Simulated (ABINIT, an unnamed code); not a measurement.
# Hf (Hafnium): heat capacity C_V against temperature, fitted and tested on a withheld row

System: Hf (Hafnium), 2 Hf in the cell, space group P6_3/mmc. Cell as run: a = 3.205, b = 3.205, c = 5.074 Å, angles 90.0, 90.0, 120.0°, 2 atoms.

Method: DFT PBE, scalar-relativistic, plane waves, PseudoDojo norm-conserving pseudopotentials (ABINIT 10.8.3). Settings shared by all rows: cutoff 25 Ha, 12×12×6 k-mesh, nonlocal form Legendre, Gaussian occupations, smearing width 0.01 Ha, 4×4×2 q-mesh, DOS mesh 16×16×9. The base run prints -0.57 GPa, mostly the error of a finite basis; the relaxation, with a smoothed and higher cutoff, had brought the cell to rest. λ is 0.49 by tetrahedra on the dense mesh and 0.39 by the unnamed code's sums without a broadening; neither is converged in the meshes. These are harmonic frequencies at zero temperature: anharmonic shifts and linewidths and thermal expansion are left out. Spin-orbit coupling is left out, which can matter for the heavy elements here. The cutoff lies under the value recommended for these files.

Harmonic thermodynamic functions per atom, summed over the density of states scaled to three modes an atom; melting is ignored.

The table, with one value held back:

```csv
temperature (K),heat capacity C_V (J/mol-atom/K)
0,0.00
50,13.24
100,20.88
200,23.82
300,24.44
400,24.66
500,24.76
600,24.82
700,24.85
800,24.87
900,24.89
1000,?
```

Q: What heat capacity C_V should the row at temperature = 1000 K hold? Fit a suitable law to the other rows.

**Law.** At high temperature the harmonic heat capacity approaches 3R as C_V = 3R (1 − Θ²/20T² + b/T⁴), a parabola in 1/T², with Θ the second-moment Debye temperature. Only rows above 0.85 × 3R are used. In symbols, C_V = c0 + c1 w + c2 w², w = 10⁴/T², with heat capacity C_V in J/mol-atom/K.

**Fit.** Least squares on 8 rows gives c0 = 24.9441, c1 = -4.5703 and c2 = 0.29618.

```csv
temperature (K),w,computed,fit,computed − fit
200,0.25,23.82,23.820,0.000
300,0.11111,24.44,24.440,0.000
400,0.0625,24.66,24.660,0.000
500,0.04,24.76,24.762,-0.002
600,0.027778,24.82,24.817,0.003
700,0.020408,24.85,24.851,-0.001
800,0.015625,24.87,24.873,-0.003
900,0.012346,24.89,24.888,0.002
```

The intercept, 24.94, stands against 3R = 24.94 J/(mol K). From the linear term, Θ = √(−20 × 10⁴ c1 / c0) = 191 K.

**Prediction.** At temperature = 1000 K, w = 0.01, so the law predicts 24.898 J/mol-atom/K. The computed value is 24.90 J/mol-atom/K, within one unit of its last digit of the prediction. The row lies beyond the fitted rows, so this is an extrapolation. The miss is of the size of the rounding of the printed values.

Wall times in the study that this comes from, which may hold more runs than are used here (ABINIT, PBE, Hf, 2 atoms, k-mesh 12×12×6, cutoff 25 Ha), on shared hosts:

| run | q-mesh | hardware | wall time |
| --- | --- | --- | --- |
| single point | – | 16 MPI ranks of Arm Neoverse V2 | 7 s |
| phonons by linear response | 4×4×2 | 16 MPI ranks of Arm Neoverse V2 | 17 min |
| phonon density of states | 4×4×2 | 1 thread of Arm Neoverse V2 | 0.56 s |

Each time is that of one step. Some steps read the files of earlier runs, which need not all be listed here.

[Host names and launcher messages were left out of these logs when they were recorded.]

[Logs are printed without paths, hosts, clocks, repeated set-up lines and the standing remarks that a program may print on its own settings, such as how far it seeks lower states.]

[Hosts, paths, dates, database ids (printed as entryN), source tags and the programs' standing remarks are cut or masked in the printed files.]
